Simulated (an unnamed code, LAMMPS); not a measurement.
# Which site? N in place of O in amorphous 37HfO2-63TiO2 (mol %) (90 atoms)

Aim: make N in place of O at several sites of amorphous 37HfO2-63TiO2 (mol %) (90 atoms), relax each, and compare their energies.

Program: the unnamed code. Level of theory: Kohn-Sham DFT, RPBE, PAW (set soft_2), plane waves. Results are calculated unless marked as measured.

## 1. The starting structure

The cell holds 90 atoms: 11 Hf, 19 Ti and 60 O. Cell: a = 10.618 Å, b = 10.618 Å, c = 10.618 Å, α = 90.0°, β = 90.0°, γ = 90.0°. 90 atoms (11 Zr, 19 Ti, 60 O) placed at random at 4.16 g/cm³, melted at 5000 K for 10 ps at fixed volume with the Morse and Coulomb pair potential with partial charges (Pedone, Malavasi, Menziani, Cormack and Segre, J. Phys. Chem. B 110, 11780 (2006)). Quenched from 5000 K to 300 K at 200 K/ps and fixed volume, held 10 ps at zero pressure, then minimised at fixed cell. Then Zr was replaced by Hf and the cell scaled by 1.008 (the potential has no terms for the new elements, so the cell is a start for a DFT relaxation).

What the set-up can't give: The quench rate of 200 K/ps is many orders above laboratory rates, so the cell is likely richer in defects and strain than a real sample. The network of bonds at the start is that of the classical potential that made the cell, and needn't be the one that DFT or experiment would give. The Brillouin zone is sampled at Γ only, in a cell whose shortest periodic width is 11 Å. Spin–orbit coupling is left out, which matters for the levels of the heavy elements.

## 2. Single point at the start

A single point comes first, to see the forces before anything moves.

File input.yaml:

```yaml
crystal:
  lattice:
    - [10.61811, 0.0, 0.0]
    - [0.0, 10.61811, 0.0]
    - [0.0, 0.0, 10.61811]
  atoms:
    - { symbol: Hf, position: [0.51329, 0.85051, 0.34315] }
    - { symbol: Hf, position: [0.07826, 0.97749, 0.21044] }
    - { symbol: Hf, position: [0.36314, 0.70145, 0.82153] }
    - { symbol: Hf, position: [0.43543, 0.18108, 0.50404] }
    - { symbol: Hf, position: [0.57677, 0.78875, 0.03384] }
    - { symbol: Hf, position: [0.70344, 0.71104, 0.65417] }
    - { symbol: Hf, position: [0.26555, 0.87926, 0.5272] }
    - { symbol: Hf, position: [0.46571, 0.56338, 0.46795] }
    - { symbol: Hf, position: [0.62128, 0.31063, 0.22184] }
    - { symbol: Hf, position: [0.00876, 0.69954, 0.73282] }
    - { symbol: Hf, position: [0.2291, 0.13989, 0.78977] }
    - { symbol: Ti, position: [0.96074, 0.97532, 0.93447] }
    - { symbol: Ti, position: [0.68937, 0.57515, 0.21956] }
    - { symbol: Ti, position: [0.41527, 0.41552, 0.73147] }
    - { symbol: Ti, position: [0.32641, 0.97796, 0.05266] }
    - { symbol: Ti, position: [0.36727, 0.50044, 0.06505] }
    - { symbol: Ti, position: [0.91701, 0.31549, 0.29053] }
    - { symbol: Ti, position: [0.89858, 0.26518, 0.82624] }
    - { symbol: Ti, position: [0.12145, 0.39258, 0.63035] }
    - { symbol: Ti, position: [0.83608, 0.5533, 0.94983] }
    - { symbol: Ti, position: [0.2959, 0.23824, 0.24938] }
    - { symbol: Ti, position: [0.92564, 0.74707, 0.38818] }
    - { symbol: Ti, position: [0.06328, 0.10444, 0.48963] }
    - { symbol: Ti, position: [0.7333, 0.03371, 0.52007] }
    - { symbol: Ti, position: [0.11606, 0.70767, 0.04674] }
    - { symbol: Ti, position: [0.71905, 0.36161, 0.5615] }
    - { symbol: Ti, position: [0.78939, 0.01266, 0.20745] }
    - { symbol: Ti, position: [0.51719, 0.93822, 0.74418] }
    - { symbol: Ti, position: [0.17143, 0.53824, 0.32594] }
    - { symbol: Ti, position: [0.53922, 0.18205, 0.9158] }
    - { symbol: O, position: [0.87812, 0.7343, 0.55606] }
    - { symbol: O, position: [0.87392, 0.10566, 0.86557] }
    - { symbol: O, position: [0.59876, 0.19952, 0.06618] }
    - { symbol: O, position: [0.5802, 0.76095, 0.81152] }
    - { symbol: O, position: [0.65793, 0.92335, 0.63026] }
    - { symbol: O, position: [0.46153, 0.92444, 0.15969] }
    - { symbol: O, position: [0.8008, 0.29597, 0.69161] }
    - { symbol: O, position: [0.71739, 0.63311, 0.0443] }
    - { symbol: O, position: [0.46653, 0.22543, 0.30697] }
    - { symbol: O, position: [0.60616, 0.47118, 0.35132] }
    - { symbol: O, position: [0.80984, 0.65511, 0.30944] }
    - { symbol: O, position: [0.34762, 0.48819, 0.87928] }
    - { symbol: O, position: [0.05002, 0.25697, 0.56502] }
    - { symbol: O, position: [0.17225, 0.71268, 0.87474] }
    - { symbol: O, position: [0.03829, 0.50691, 0.71798] }
    - { symbol: O, position: [0.01597, 0.16088, 0.31909] }
    - { symbol: O, position: [0.13938, 0.01821, 0.91977] }
    - { symbol: O, position: [0.25905, 0.20989, 0.41612] }
    - { symbol: O, position: [0.17595, 0.04148, 0.62357] }
    - { symbol: O, position: [0.2168, 0.85497, 0.1211] }
    - { symbol: O, position: [0.06943, 0.25678, 0.81926] }
    - { symbol: O, position: [0.41001, 0.57979, 0.66608] }
    - { symbol: O, position: [0.41793, 0.09633, 0.68706] }
    - { symbol: O, position: [0.38671, 0.84433, 0.68035] }
    - { symbol: O, position: [0.40171, 0.88377, 0.92135] }
    - { symbol: O, position: [0.52587, 0.31641, 0.81526] }
    - { symbol: O, position: [0.24363, 0.09082, 0.17197] }
    - { symbol: O, position: [0.93186, 0.05921, 0.10297] }
    - { symbol: O, position: [0.89857, 0.04623, 0.52545] }
    - { symbol: O, position: [0.82428, 0.63739, 0.79772] }
    - { symbol: O, position: [0.57318, 0.70773, 0.22458] }
    - { symbol: O, position: [0.7134, 0.91325, 0.0956] }
    - { symbol: O, position: [0.83175, 0.35785, 0.43544] }
    - { symbol: O, position: [0.13943, 0.95944, 0.39763] }
    - { symbol: O, position: [0.63918, 0.18129, 0.52475] }
    - { symbol: O, position: [0.94242, 0.86514, 0.80712] }
    - { symbol: O, position: [0.53332, 0.45427, 0.1156] }
    - { symbol: O, position: [0.83849, 0.38833, 0.92442] }
    - { symbol: O, position: [0.67801, 0.96497, 0.36565] }
    - { symbol: O, position: [0.58789, 0.72433, 0.48997] }
    - { symbol: O, position: [0.05894, 0.41185, 0.27573] }
    - { symbol: O, position: [0.16748, 0.48941, 0.49904] }
    - { symbol: O, position: [0.35958, 0.74145, 0.41451] }
    - { symbol: O, position: [0.91145, 0.89984, 0.29865] }
    - { symbol: O, position: [0.07115, 0.68054, 0.3318] }
    - { symbol: O, position: [0.27272, 0.31885, 0.69662] }
    - { symbol: O, position: [0.34012, 0.49419, 0.33062] }
    - { symbol: O, position: [0.76837, 0.17906, 0.26255] }
    - { symbol: O, position: [0.4317, 0.66003, 0.00534] }
    - { symbol: O, position: [0.14249, 0.75916, 0.60948] }
    - { symbol: O, position: [0.78896, 0.41877, 0.1928] }
    - { symbol: O, position: [0.00055, 0.8429, 0.05684] }
    - { symbol: O, position: [0.46972, 0.37056, 0.55903] }
    - { symbol: O, position: [0.98566, 0.59991, 0.0071] }
    - { symbol: O, position: [0.5955, 0.03802, 0.85306] }
    - { symbol: O, position: [0.42018, 0.98825, 0.45176] }
    - { symbol: O, position: [0.21914, 0.58996, 0.12717] }
    - { symbol: O, position: [0.36877, 0.12959, 0.93957] }
    - { symbol: O, position: [0.30636, 0.34425, 0.12023] }
    - { symbol: O, position: [0.67038, 0.5179, 0.61052] }
kpoints:
  mp_grid: { grid: [1, 1, 1] }
hamiltonian:
  xc: rpbe
scf:
  occupations: { method: fixed }
output:
  forces: true
```

Launch:

```
> dft run input.yaml --threads 4 --pin off --max-ram 8192MiB --backend cpu --events-out ev --progress --plain --runs-dir out
```

Numbers of over 12 decimals in the logs are rounded to 6 here.

Log:

```text
Engine: dft, aarch64-unknown-linux-gnu
Pseudopotentials: kind: paw
Pseudopotential: Hf, paw, valence charge 26, recommended cutoff 420 eV (normal), Hf.paw
Pseudopotential: Ti, paw, valence charge 12, recommended cutoff 420 eV (normal), Ti.paw
Pseudopotential: O, paw, valence charge 6, recommended cutoff 420 eV (normal), O.paw
[... 5 lines on functional and potentials left out ...]
Crystal: 90 atoms, lattice volume = 1197.131 Å³
Basis set: ecut = 420 eV, 23439 PW (Γ), exchange–correlation on 144×144×144 points (8 copies of the dense FFT grid, shifted against one another)
Bands: 527, of which v1, the nominal top of the filled ones, is band 437 counted from 1 (436 counted from 0)
Symmetry: 1 space group operations
Space group: P1 (ITA 1), of the structure as read, at distance tolerance 1.1e-4 Å
k-points: 1
[... 10 lines on functional and potentials left out ...]
Initial density: superposition of atomic densities (neutral atoms: chi_scale 0, normalization atom), corrected by the library's trained network
Initial wavefunctions: pseudopotential atomic-orbital guess
Functional: x = rpbe, c = pbe(β = 0.066725)
SCF iter   1: F=—  HF=-254924.702794 eV  |F-HF|=—  |Δ(HF+E_count)|=         —  Δρ=6.44e-3  dr2=5.87e-1  ethr=1.77e-3  ⟨swp⟩=3.0  Hψ=1552  notcnv=0  defer=80
preconditioner: auto → Resta (q_TF=auto, 2.589 Å⁻¹)  ε∞=5.6  [insulator: Δε(μ)=2.586 eV  Ē_g=13.170 eV  n_scr=364 (ndim 8)  ℏωp=28.2 eV  f_vac=0.135  ε∞_Penn≈5.6]
SCF iter   2: F=—  HF=-254924.663485 eV  |F-HF|=—  |Δ(HF+E_count)|=   3.93e-2  Δρ=3.70e-3  dr2=1.29e-1  ethr=6.71e-5  ⟨swp⟩=3.0  Hψ=903  notcnv=0  defer=88
SCF iter   3: F=—  HF=-254924.658866 eV  |F-HF|=—  |Δ(HF+E_count)|=   4.62e-3  Δρ=1.85e-3  dr2=5.32e-2  ethr=1.48e-5  ⟨swp⟩=3.0  Hψ=767  notcnv=0  defer=88
SCF iter   4: F=—  HF=-254924.659004 eV  |F-HF|=—  |Δ(HF+E_count)|=   1.38e-4  Δρ=7.57e-4  dr2=9.68e-3  ethr=6.09e-6  ⟨swp⟩=3.0  Hψ=734  notcnv=0  defer=88
SCF iter   5: F=—  HF=-254924.659398 eV  |F-HF|=—  |Δ(HF+E_count)|=   3.95e-4  Δρ=3.49e-4  dr2=1.64e-3  ethr=1.11e-6  ⟨swp⟩=2.0  Hψ=706  notcnv=0  defer=88
SCF iter   6: F=—  HF=-254924.660644 eV  |F-HF|=—  |Δ(HF+E_count)|=   1.25e-3  Δρ=2.39e-4  dr2=7.97e-4  ethr=1.88e-7  ⟨swp⟩=2.0  Hψ=885  notcnv=0  defer=88
SCF iter   7: F=—  HF=-254924.660879 eV  |F-HF|=—  |Δ(HF+E_count)|=   2.34e-4  Δρ=9.92e-5  dr2=1.35e-4  ethr=9.12e-8  ⟨swp⟩=2.0  Hψ=874  notcnv=0  defer=86
SCF iter   8: F=—  HF=-254924.660858 eV  |F-HF|=—  |Δ(HF+E_count)|=   2.03e-5  Δρ=4.61e-5  dr2=3.00e-5  ethr=1.55e-8  ⟨swp⟩=2.0  Hψ=872  notcnv=0  defer=81
SCF iter   9: F=—  HF=-254924.662910 eV  |F-HF|=—  |Δ(HF+E_count)|=   2.05e-3  Δρ=2.40e-5  dr2=8.90e-6  ethr=3.43e-9  ⟨swp⟩=2.0  Hψ=964  notcnv=0  defer=82
SCF iter  10: F=—  HF=-254924.662915 eV  |F-HF|=—  |Δ(HF+E_count)|=   4.37e-6  Δρ=1.41e-5  dr2=2.82e-6  ethr=1.02e-9  ⟨swp⟩=2.0  Hψ=883  notcnv=0  defer=82
SCF iter  11: F=—  HF=-254924.662915 eV  |F-HF|=—  |Δ(HF+E_count)|=   2.29e-7  Δρ=5.60e-6  dr2=4.11e-7  ethr=3.23e-10  ⟨swp⟩=2.0  Hψ=853  notcnv=0  defer=82
SCF iter  12: F=—  HF=-254924.662915 eV  |F-HF|=—  |Δ(HF+E_count)|=   1.58e-7  Δρ=3.14e-6  dr2=1.39e-7  ethr=1.14e-11  ⟨swp⟩=4.0  Hψ=1667  notcnv=0
SCF iter  13: F=-254924.662915 eV  HF=-254924.662915 eV  |F-HF|=6.78e-9  |Δ(HF+E_count)|=   8.03e-8  Δρ=1.90e-6  dr2=5.08e-8  ethr=1.14e-11  ⟨swp⟩=4.0  Hψ=1657  notcnv=0
SCF 1 converged in 13 iterations: F = -254924.662915 eV  dr2 = 5.08e-8
  greatest PAW one-centre occupation: 0.999 electrons in one spin orbital (limit 2), on the Hf atom at site 6 (counted from 0), in its partial waves of l = 0
SCF converged after 13 iterations
Free energy (F): -254924.662915 eV
Harris-Foulkes:  -254924.662915 eV  (|F-HF|=6.78e-9)
Internal energy: -254924.662915 eV  (E = F + TS)
E sigma→0 (E₀):  -254924.662915 eV
Fermi energy:    8.006709 eV
--- Per-component energies (eV) ---
  E_band       = -6764.666138
  E_kinetic    = 20291.415666
  E_local      = -129172.017164  (includes V_loc(G=0)·N_el)
  E_nonlocal   = -10828.086757
  E_hartree    = 56704.782429
  E_xc         = -9610.641107
  E_vxc        = -10897.912987  (∫ρ·V_xc dr)
  E_paw        = -105827.719147  (= ΣΔE_a)
  E_vpaw       = 10432.206196  (= ΣTr[D̂ρ^β])
  E_aug_tail   = 0.147719  (compensation charges beyond the density's cutoff)
  E_ewald      = -76478.251605
  E_core_change = -4.292949  (= ΣΔE_core)
  E_smearing   = -0.000000  (= −TS)
  E_closure    = -0.000000  (closes the sum)
  Σ components = -254924.662915   (vs F -254924.662915, Δ=0.00e0)
--- Forces (eV/Å), atoms counted from 1 ---
  atom   1  Hf    -0.58314497     0.46539494     0.89518966
  atom   2  Hf    -0.25416901    -0.21091291    -0.35658204
  atom   3  Hf    -0.23727807    -0.56298000     0.66806373
  atom   4  Hf    -1.06810559    -0.26814893     0.31337746
  atom   5  Hf    -0.86440563     0.15973607     0.15805680
  atom   6  Hf    -0.60603093    -0.90018742    -0.82190254
  atom   7  Hf    -1.01330802    -0.78046353     0.20609939
  atom   8  Hf     0.09237666    -0.50086542    -0.31884787
  atom   9  Hf    -0.48706595    -0.41447495    -0.91140672
  atom  10  Hf     1.94212630     0.80915753    -0.78274398
  atom  11  Hf    -0.74189964    -0.74677636     0.23342914
  atom  12  Ti     2.32257753    -0.78710734    -0.49813318
  atom  13  Ti     0.03909057    -0.71075387     0.41897147
  atom  14  Ti    -0.18911673    -0.74373437     0.42383903
[...]
atom  89  O     -0.51473064     0.37277480    -0.66112114
  atom  90  O      0.15061322     1.51669976     0.31809606
  max |Σ_I F_I| component: 1.41e-4 eV/Å
```

The job ended after 23 s (4 threads of Arm Neoverse V2, shared host; peak memory 1.8 GiB; 87 s of CPU time).

Reading the cycles: dr2 is the Hartree energy of the density residual (eV), the measure of convergence; HF is the Harris–Foulkes estimate of the energy, which meets the free energy F at convergence.

The r.m.s. force at the start is 0.64 eV/Å.

## 3. Relaxation

With the cell held, the atoms are moved downhill towards a nearby minimum.

File input.yaml:

```yaml
crystal:
  lattice:
    - [10.61811, 0.0, 0.0]
    - [0.0, 10.61811, 0.0]
    - [0.0, 0.0, 10.61811]
  atoms:
    [... the 90 atom lines of step 2 ...]
kpoints:
  mp_grid: { grid: [1, 1, 1] }
hamiltonian:
  xc: rpbe
scf:
  occupations: { method: fixed }
output:
  forces: true
relax:
  f_tol: 0.05
  max_steps: 120
```

Log:

```text
[...]
Crystal: 90 atoms, lattice volume = 1197.131 Å³
Basis set: ecut = 420 eV, 23439 PW (Γ), exchange–correlation on 144×144×144 points (8 copies of the dense FFT grid, shifted against one another)
Bands: 527, of which v1, the nominal top of the filled ones, is band 437 counted from 1 (436 counted from 0)
Symmetry: 1 space group operations
[...]
k-points: 1
[...]
SCF iter   1: F=—  HF=-254924.702793 eV  |F-HF|=—  |Δ(HF+E_count)|=         —  Δρ=6.44e-3  dr2=5.87e-1  ethr=1.77e-3  ⟨swp⟩=3.0  Hψ=1552  notcnv=0  defer=80
[...]
SCF iter   7: F=—  HF=-254924.662842 eV  |F-HF|=—  |Δ(HF+E_count)|=   1.98e-4  Δρ=1.00e-4  dr2=1.37e-4  ethr=9.06e-8  ⟨swp⟩=2.0  Hψ=874  notcnv=0  defer=88
SCF iter   8: F=-254924.662897 eV  HF=-254924.662890 eV  |F-HF|=7.11e-6  |Δ(HF+E_count)|=   4.75e-5  Δρ=4.55e-5  dr2=2.92e-5  ethr=7.15e-9  ⟨swp⟩=2.0  Hψ=1824  notcnv=0
SCF 1 converged in 8 iterations: F = -254924.662897 eV  dr2 = 2.92e-5
[...]
relax step   1: F+E_penalty+E_count = -254924.66289695 eV  Δ(F+E_penalty+E_count) = +0.000e0 eV  max|allowed force component| = 2.323e0 eV/Å  Δτ_max = 0.0000 Å  (8 SCF iters, dr2 threshold 6.25e-5 eV, accepted)
[...]
relax step   2: F+E_penalty+E_count = -254926.83058877 eV  Δ(F+E_penalty+E_count) = -2.168e0 eV  max|allowed force component| = 9.138e-1 eV/Å  Δτ_max = 0.1424 Å  (8 SCF iters, dr2 threshold 1.00e-4 eV, accepted)
[...]
relax step   3: F+E_penalty+E_count = -254927.44212018 eV  Δ(F+E_penalty+E_count) = -6.115e-1 eV  max|allowed force component| = 5.674e-1 eV/Å  Δτ_max = 0.1136 Å  (8 SCF iters, dr2 threshold 5.22e-5 eV, accepted)
relax step   4: F+E_penalty+E_count = -254927.81904233 eV  Δ(F+E_penalty+E_count) = -3.769e-1 eV  max|allowed force component| = 7.268e-1 eV/Å  Δτ_max = 0.1489 Å  (8 SCF iters, dr2 threshold 4.98e-5 eV, accepted)
relax step   5: F+E_penalty+E_count = -254927.92686133 eV  Δ(F+E_penalty+E_count) = -1.078e-1 eV  max|allowed force component| = 2.789e-1 eV/Å  Δτ_max = 0.0590 Å  (6 SCF iters, dr2 threshold 1.00e-4 eV, accepted)
relax step   6: F+E_penalty+E_count = -254927.92885216 eV  Δ(F+E_penalty+E_count) = -1.991e-3 eV  max|allowed force component| = 2.148e-1 eV/Å  Δτ_max = 0.2000 Å  (9 SCF iters, dr2 threshold 1.15e-5 eV, accepted)
relax step   7: F+E_penalty+E_count = -254927.93160711 eV  Δ(F+E_penalty+E_count) = -2.755e-3 eV  max|allowed force component| = 3.483e-1 eV/Å  Δτ_max = 0.2000 Å  (9 SCF iters, dr2 threshold 6.79e-6 eV, accepted)
relax step   8: F+E_penalty+E_count = -254927.97430099 eV  Δ(F+E_penalty+E_count) = -4.269e-2 eV  max|allowed force component| = 1.137e-1 eV/Å  Δτ_max = 0.1024 Å  (7 SCF iters, dr2 threshold 7.20e-5 eV, accepted)
relax step   9: F+E_penalty+E_count = -254927.97186355 eV  Δ(F+E_penalty+E_count) = +2.437e-3 eV  max|allowed force component| = 1.106e-1 eV/Å  Δτ_max = 0.0759 Å  (12 SCF iters, rejected (line search))
[...]
relax step  10: F+E_penalty+E_count = -254927.98593909 eV  Δ(F+E_penalty+E_count) = -1.164e-2 eV  max|allowed force component| = 3.923e-2 eV/Å  Δτ_max = 0.0380 Å  (11 SCF iters, accepted)
SCF converged after 11 iterations
Free energy (F): -254927.985939 eV
[...]
Internal energy: -254927.985939 eV  (E = F + TS)
E sigma→0 (E₀):  -254927.985939 eV
Fermi energy:    7.783546 eV
[...]
Σ components = -254927.985939   (vs F -254927.985939, Δ=0.00e0)
--- Forces (eV/Å), atoms counted from 1 ---
  atom   1  Hf    -0.01332893    -0.01279447    -0.00523701
  atom   2  Hf     0.00258504     0.00184165     0.00682990
  atom   3  Hf     0.01236691    -0.00019208     0.01651987
  atom   4  Hf    -0.00117998     0.00762391     0.00354993
[...]
atom  90  O      0.00085562    -0.01736889    -0.00143243
  max |Σ_I F_I| component: 1.12e-4 eV/Å
--- Relaxed structure (10 steps of the walk, 9 accepted, 0 SCFs on fresh bases) ---
  F+E_penalty+E_count = -254927.98593909 eV   max|allowed force component| = 3.923e-2 eV/Å
  atoms:
    - { symbol: Hf, position: [0.510964, 0.852740, 0.355318] }
    - { symbol: Hf, position: [0.085280, 0.968909, 0.211310] }
    - { symbol: Hf, position: [0.377138, 0.696792, 0.824858] }
    - { symbol: Hf, position: [0.420995, 0.180137, 0.515437] }
[...]
- { symbol: O, position: [0.663170, 0.522709, 0.604247] }
```

It took 2.7 min on 4 threads; peak memory 1.8 GiB.

The relaxation converged after 10 steps, 3.32 eV below its start, with a largest force component of 0.039 eV/Å.

(Continued in part 2 of 3.)

[Logs are printed without paths, hosts, clocks, repeated set-up lines and the standing remarks that a program may print on its own settings, such as how far it seeks lower states.]

[Hosts, paths, dates, database ids (printed as entryN), source tags and the programs' standing remarks are cut or masked in the printed files.]
